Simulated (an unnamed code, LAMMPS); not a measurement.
## Amorphous SiO1.8 (140 atoms) in motion

Aim: follow amorphous SiO1.8 (140 atoms) for a short time with forces from DFT, then look at structure and electrons in the last frame.

Calculated with the unnamed code; Kohn-Sham DFT, PBE, PAW (set soft_2), plane waves.

Most raw output is cut from this account.

## Step 1: Starting point

The cell holds 140 atoms: 50 Si and 90 O. Cell: a = 13.095 Å, b = 13.095 Å, c = 13.095 Å, α = 90.0°, β = 90.0°, γ = 90.0°. 140 atoms (50 Si, 90 O) placed at random at 2.1 g/cm³, melted at 5000 K for 10 ps at fixed volume with the Tersoff Si-O potential (Munetoh et al., Comput. Mater. Sci. 39, 334 (2007)). Quenched from 3800 K to 300 K at 100 K/ps and fixed volume, annealed at 2000 K for 20 ps, held 5 ps.

Before any run, some limits are plain. The quench rate of 100 K/ps is many orders above laboratory rates, so the cell is likely richer in defects and strain than a real sample. The starting topology of bonds comes from the classical model. Sampling is at Γ alone, for a cell whose shortest periodic width is 13 Å.

## Step 2: The classical run that made the cell

A classical potential makes the cell.

This step: classical MD, Tersoff Si-O potential (Munetoh et al., Comput. Mater. Sci. 39, 334 (2007)) (LAMMPS 22 Jul 2025 - Update 4).

in.lmp

```
# melt-quench of Si50O90
units metal
atom_style atomic
boundary p p p
region box block 0 13.0955 0 13.0955 0 13.0955
create_box 2 box
mass 1 28.0850   # Si
mass 2 15.9990   # O
create_atoms 1 random 50 274124 NULL overlap 1.82 maxtry 2000
create_atoms 2 random 90 274131 NULL overlap 1.82 maxtry 2000
pair_style tersoff
pair_coeff * * SiO.tersoff Si O
neigh_modify delay 0 every 1 check yes
thermo_style custom step time temp pe press density
thermo_modify norm yes
timestep 0.001
thermo 100
min_style cg
minimize 1e-4 1e-4 200 2000
reset_timestep 0
velocity all create 5000 274125 mom yes dist gaussian
fix lim all nve/limit 0.05
fix lan all langevin 5000 5000 0.1 274126 zero yes
thermo 500
run 1000 post no
unfix lim
unfix lan
thermo 1666
fix md all nvt temp 5000 5000 0.1
run 10000 post no
unfix md
thermo 1000
fix md all nvt temp 5000 3800 0.1
run 3000 post no
# [... 22 lines left out ...]
fix md all nvt temp 2000 300 0.1
run 10000 post no
unfix md
thermo 2500
fix md all nvt temp 300 300 0.1
run 5000 post no
unfix md
write_dump all custom glass.dump id type xs ys zs modify sort id
```

Command:

```
> lmp -in in.lmp -log none -nocite
```

## Step 3: Single point at the start

The forces at the start show how far the geometry lies from a minimum of this functional.

input.yaml

```yaml
crystal:
  lattice:
    - [13.0955, 0.0, 0.0]
    - [0.0, 13.0955, 0.0]
    - [0.0, 0.0, 13.0955]
  atoms:
    - { symbol: Si, position: [0.99887, 0.79146, 0.74543] }
    - { symbol: Si, position: [0.12739, 0.83423, 0.97283] }
    - { symbol: Si, position: [0.42231, 0.40978, 0.40101] }
    - { symbol: Si, position: [0.11593, 0.38853, 0.46769] }
    - { symbol: Si, position: [0.60551, 0.86112, 0.87208] }
    - { symbol: Si, position: [0.0045, 0.93683, 0.3987] }
    - { symbol: Si, position: [0.29747, 0.71576, 0.84245] }
    - { symbol: Si, position: [0.38289, 0.04269, 0.5383] }
    - { symbol: Si, position: [0.39166, 0.7503, 0.207] }
    - { symbol: Si, position: [0.86172, 0.52148, 0.24258] }
    - { symbol: Si, position: [0.52788, 0.419, 0.16983] }
    - { symbol: Si, position: [0.60782, 0.19343, 0.19334] }
    - { symbol: Si, position: [0.00997, 0.16414, 0.44266] }
    - { symbol: Si, position: [0.575, 0.97968, 0.06918] }
    - { symbol: Si, position: [0.1058, 0.60822, 0.46157] }
    - { symbol: Si, position: [0.41102, 0.96772, 0.31608] }
    - { symbol: Si, position: [0.21771, 0.16305, 0.66179] }
    - { symbol: Si, position: [0.27202, 0.55027, 0.90396] }
    - { symbol: Si, position: [0.45056, 0.46196, 0.76652] }
    - { symbol: Si, position: [0.95812, 0.70657, 0.09507] }
    - { symbol: Si, position: [0.1949, 0.64788, 0.11785] }
    - { symbol: Si, position: [0.55488, 0.22553, 0.50117] }
    - { symbol: Si, position: [0.78332, 0.8584, 0.14557] }
    - { symbol: Si, position: [0.48317, 0.78241, 0.98443] }
    - { symbol: Si, position: [0.74008, 0.71269, 0.33537] }
    - { symbol: Si, position: [0.17113, 0.62162, 0.68817] }
    - { symbol: Si, position: [0.06481, 0.41645, 0.85378] }
    - { symbol: Si, position: [0.52221, 0.60201, 0.32039] }
    - { symbol: Si, position: [0.77241, 0.13632, 0.49993] }
    - { symbol: Si, position: [0.48838, 0.53795, 0.97646] }
    - { symbol: Si, position: [0.07316, 0.2639, 0.22753] }
    - { symbol: Si, position: [0.23639, 0.8983, 0.43658] }
    [... 102 atom lines left out ...]
    - { symbol: O, position: [0.93553, 0.76886, 0.63477] }
    - { symbol: O, position: [0.56669, 0.88214, 0.75546] }
    - { symbol: O, position: [0.77786, 0.103, 0.6193] }
    - { symbol: O, position: [0.8819, 0.17136, 0.4504] }
    - { symbol: O, position: [0.07809, 0.689, 0.74138] }
    - { symbol: O, position: [0.59547, 0.96463, 0.94492] }
kpoints:
  mp_grid: { grid: [1, 1, 1] }
hamiltonian:
  xc: pbe
scf:
  occupations: { method: gaussian, width: 0.025 }
output:
  forces: true
```

Command:

```
> dft run input.yaml --threads 4 --pin off --max-ram 8192MiB --backend cpu --events-out ev --progress --plain --runs-dir out
```

The job ended after 39 s (4 threads of Arm Neoverse V2, shared host; peak memory 2.9 GiB).

The run gave:

| Property | Result |
| --- | --- |
| free energy | -82919.8785 eV |
| free energy per atom | -592.2848 eV/atom |
| SCF cycles | 21 |
| r.m.s. force component | 1.825 eV/Å |
| longest force | 7.85 eV/Å |
| Fermi energy | 5.018 eV |

The r.m.s. force component of 1.8 eV/Å sets the starting point.

Neighbours are counted within 2.16 Å (O-Si), 2.51 Å (Si-Si).

Length of the force by element and coordination:

```csv
element,coordination,atoms,mean length of the force (eV/Å),spread,least,most
O,all,90,2.34,1.61,0.350,7.85
O,2,80,2.35,1.68,0.350,7.85
O,3,10,2.31,0.953,0.565,3.38
Si,all,50,3.44,1.26,1.08,6.67
Si,3,9,3.04,1.02,1.44,5.29
Si,4,36,3.49,1.21,1.08,5.70
Si,5,5,3.79,1.75,2.02,6.67
```

## Step 4: Dynamics started at 400 K

A Nosé–Hoover thermostat steers the temperature while disturbing the dynamics little. The time step is 1.0 fs.

input.yaml, as its differences from that of step 3:

```diff
@@ -15 +15,8 @@
   forces: true
+md:
+  timestep: 1.0
+  n_steps: 70
+  ensemble: nvt_nose_hoover
+  temperature: 400
+  initial_velocities: maxwell_boltzmann
+  seed: 2968
```

The job ended after 33 min (4 threads; peak memory 3.3 GiB).

The program notes that it switched symmetry off.

The trajectory, sampled:

```
time (fs)  T (K)  potential (meV/atom)  conserved (meV/atom)
      0.0    400                   0.0                  0.00
      5.0    672                 -35.2                 -0.20
      9.0    997                 -77.3                 -0.33
     14.0   1234                -109.0                 -0.18
     19.0   1488                -145.4                 -0.35
     23.0   1484                -149.5                 -0.29
     28.0   1345                -138.6                 -0.19
     33.0   1334                -143.9                 -0.21
     37.0   1396                -157.1                 -0.28
     42.0   1408                -164.9                 -0.28
     47.0   1377                -166.8                 -0.25
     51.0   1398                -174.4                 -0.30
     56.0   1396                -180.8                 -0.28
     61.0   1425                -191.9                 -0.28
     65.0   1488                -206.5                 -0.35
     70.0   1467                -212.6                 -0.38
```

Mean square displacement from the first frame to the last: Si 0.24 Å², O 0.27 Å².

The mean square displacement by time lag:

```
time lag (fs)   O (Å²)  Si (Å²)
          1.0   1.9e-4   1.3e-4
          2.0   7.4e-4   5.2e-4
          3.0  0.00167  0.00117
          5.0  0.00461  0.00325
          6.0  0.00661  0.00466
          8.0   0.0116  0.00820
          9.0   0.0145   0.0103
         10.0   0.0177   0.0126
         12.0   0.0249   0.0179
         13.0   0.0288   0.0208
         15.0   0.0372   0.0270
         16.0   0.0417   0.0304
         18.0   0.0509   0.0374
         19.0   0.0556   0.0411
         20.0   0.0605   0.0449
         22.0   0.0703   0.0528
         23.0   0.0753   0.0568
         25.0   0.0852   0.0650
         26.0   0.0902   0.0692
         27.0   0.0952   0.0734
         29.0    0.105   0.0819
         30.0    0.110   0.0863
         32.0    0.120   0.0949
         33.0    0.125   0.0993
         35.0    0.134    0.108
```

Over the second half of 70 fs the temperature averages 1417 K, rising from about 1401 to 1479 K (means over the first and last quarter of that half). The conserved energy stays within 0.39 meV/atom, peak to peak. From first frame to last O has the largest mean square displacement, 0.27 Å² at the end; the farthest move is 1.26 Å. The mean temperature of 1417 K lies well off the 400 K of the input, so the thermostat hasn't yet brought the run to equilibrium. The count of bonds goes from 193 in the first frame to 185 in the last, by one set of cutoffs: 9 pairs passed out of them and 1 came within. The run spans 0.07 ps, too short for its means to be equilibrium values.

## Step 5: Structure statistics late in the run

The g(r) is a mean over the second half; what follows it is taken at the last frame.

Bonds before and after, by the cutoffs listed below:

```
 pair  bonds before  bonds after  mean before (Å)  mean after (Å)  spread before (Å)  spread after (Å)
 O-Si           190          183            1.676           1.687              0.054             0.097
Si-Si             3            2            2.350           2.338              0.042             0.040
```

Density 2.10 g/cm³, 16.04 Å³ an atom.

Mean of 13 frames. g(r), total and by pair (bins of 0.1 Å):

```
r (Å)  total   O-O   O-Si  Si-Si
 1.45   0.02  0.00   0.04   0.00
 1.55   1.81  0.00   3.95   0.00
 1.65   5.86  0.00  12.80   0.00
 1.75   2.53  0.00   5.50   0.00
 1.85   0.80  0.00   1.75   0.00
 1.95   0.46  0.00   1.01   0.00
 2.05   0.12  0.00   0.27   0.00
 2.15   0.10  0.05   0.16   0.02
 2.25   0.15  0.23   0.05   0.19
 2.35   0.30  0.56   0.04   0.40
 2.45   0.64  1.33   0.11   0.28
 2.55   1.18  2.66   0.09   0.29
 2.65   1.39  3.23   0.09   0.08
 2.75   1.42  3.26   0.12   0.16
 2.85   1.16  2.35   0.21   0.72
 2.95   1.18  1.70   0.45   2.13
 3.05   0.97  0.90   0.45   3.11
 3.15   0.98  0.81   0.64   2.79
 3.25   0.94  0.73   0.69   2.52
 3.35   0.78  0.55   0.76   1.61
 3.45   0.79  0.53   0.97   0.96
 3.55   0.86  0.50   1.26   0.64
 3.65   0.90  0.58   1.26   0.64
 3.75   0.89  0.58   1.27   0.51
 3.85   1.01  0.68   1.41   0.63
 3.95   1.15  0.74   1.64   0.73
 4.05   1.08  0.79   1.48   0.56
 4.15   1.17  0.83   1.62   0.69
 4.25   1.10  0.80   1.45   0.85
 4.35   1.10  0.91   1.40   0.64
 4.45   1.13  0.95   1.28   1.14
 4.55   1.06  1.07   1.00   1.18
 4.65   0.94  1.07   0.88   0.73
 4.75   0.98  1.22   0.68   1.29
 4.85   1.00  1.24   0.77   1.06
 4.95   0.95  1.21   0.65   1.16
 5.05   1.06  1.38   0.78   1.02
 5.15   1.09  1.33   0.85   1.19
 5.25   1.00  1.23   0.78   1.09
 5.35   0.93  1.08   0.81   0.86
 5.45   0.93  1.08   0.80   0.93
 5.55   0.94  1.01   0.83   1.13
 5.65   0.88  0.87   0.85   0.99
 5.75   0.89  0.85   0.90   1.02
```

Bonds by pair of elements; cutoffs follow the first minimum of g(r), held within bounds set by covalent radii, and pairs that aren't listed don't count as bonded:

```
pair A-B  cutoff (Å)  bonds  mean length (Å)  spread (Å)  shortest (Å)  B about A  A about B
    O-Si        2.16    183             1.69       0.097          1.51       2.03       3.66
   Si-Si        2.51      2             2.34        0.04          2.30       0.08       0.08
```

How many atoms have how many bonded neighbours:

```csv
element,mean,1,2,3,4,5
O,2.03,1,85,4,0,0
Si,3.74,0,4,8,35,3
```

Bond angles (no mean is given where the spread exceeds 20°):

```csv
angle,count,mean (°),spread (°)
O-Si-O,256,109,14.6
Si-O-Si,97,140,16.4
O-Si-Si,12,106,12.7
```

Oxygen atoms by the number of network formers (Si, P, Ge, B, Al, As, Ga) bound to them:

| network formers bound to O | O atoms | per cent |
| --- | --- | --- |
| 0 | 0 | 0 |
| 1 | 1 | 1.1 |
| 2 | 85 | 94.4 |
| 3 | 4 | 4.4 |

Network units: each former by its oxygen neighbours and how many of them bridge to another former:

```csv
former,O neighbours,bridging O,atoms
Si,2,2,4
Si,3,3,12
Si,4,3,1
Si,4,4,30
Si,5,5,3
```

Bond length by coordination (bonds to H left out):

```csv
element,coordination,atoms,mean bond length (Å)
O,1,1,1.72
O,2,85,1.68
O,3,4,1.85
Si,2,4,1.70
Si,3,8,1.71
Si,4,35,1.69
Si,5,3,1.77
```

Rings of the network by King's shortest-path rule, up to 12 atoms, one path for each pair of neighbours; H, halogens, alkali and alkaline-earth atoms are left out, and the last column divides by all other atoms, bonded or not:

```
ring size (atoms)  rings  per network atom
                5      1             0.007
                6      4             0.029
                7      1             0.007
                8     12             0.086
                9      3             0.021
               10     12             0.086
               11      1             0.007
               12     20             0.143
```

For some of the pairs, g(r) has its first main peak near 2.7 Å (O-O), 1.7 Å (O-Si) and 3.1 Å (Si-Si). By these cutoffs 94 % of O atoms have 2 and 70 % of Si atoms have 4 bonded neighbours. The O-Si-O angle averages 109° with a spread of 15°. 94 % of the oxygens bridge two formers (Si) and 1 % are non-bridging; 4 % join three. The commonest Si unit has 4 oxygens, 4 of them shared with other formers (30 of 50 atoms). Bonds at O atoms with 2 neighbours average 1.68 Å, against 1.85 Å at those with 3. Rings of 12 atoms are the most common (37 % of those counted); sizes run from 5 to 12, where the search stops.

(Continued in part 2 of 2.)

[Logs are printed without paths, hosts, clocks, repeated set-up lines and the standing remarks that a program may print on its own settings, such as how far it seeks lower states.]

[Hosts, paths, dates, database ids (printed as entryN), source tags and the programs' standing remarks are cut or masked in the printed files.]
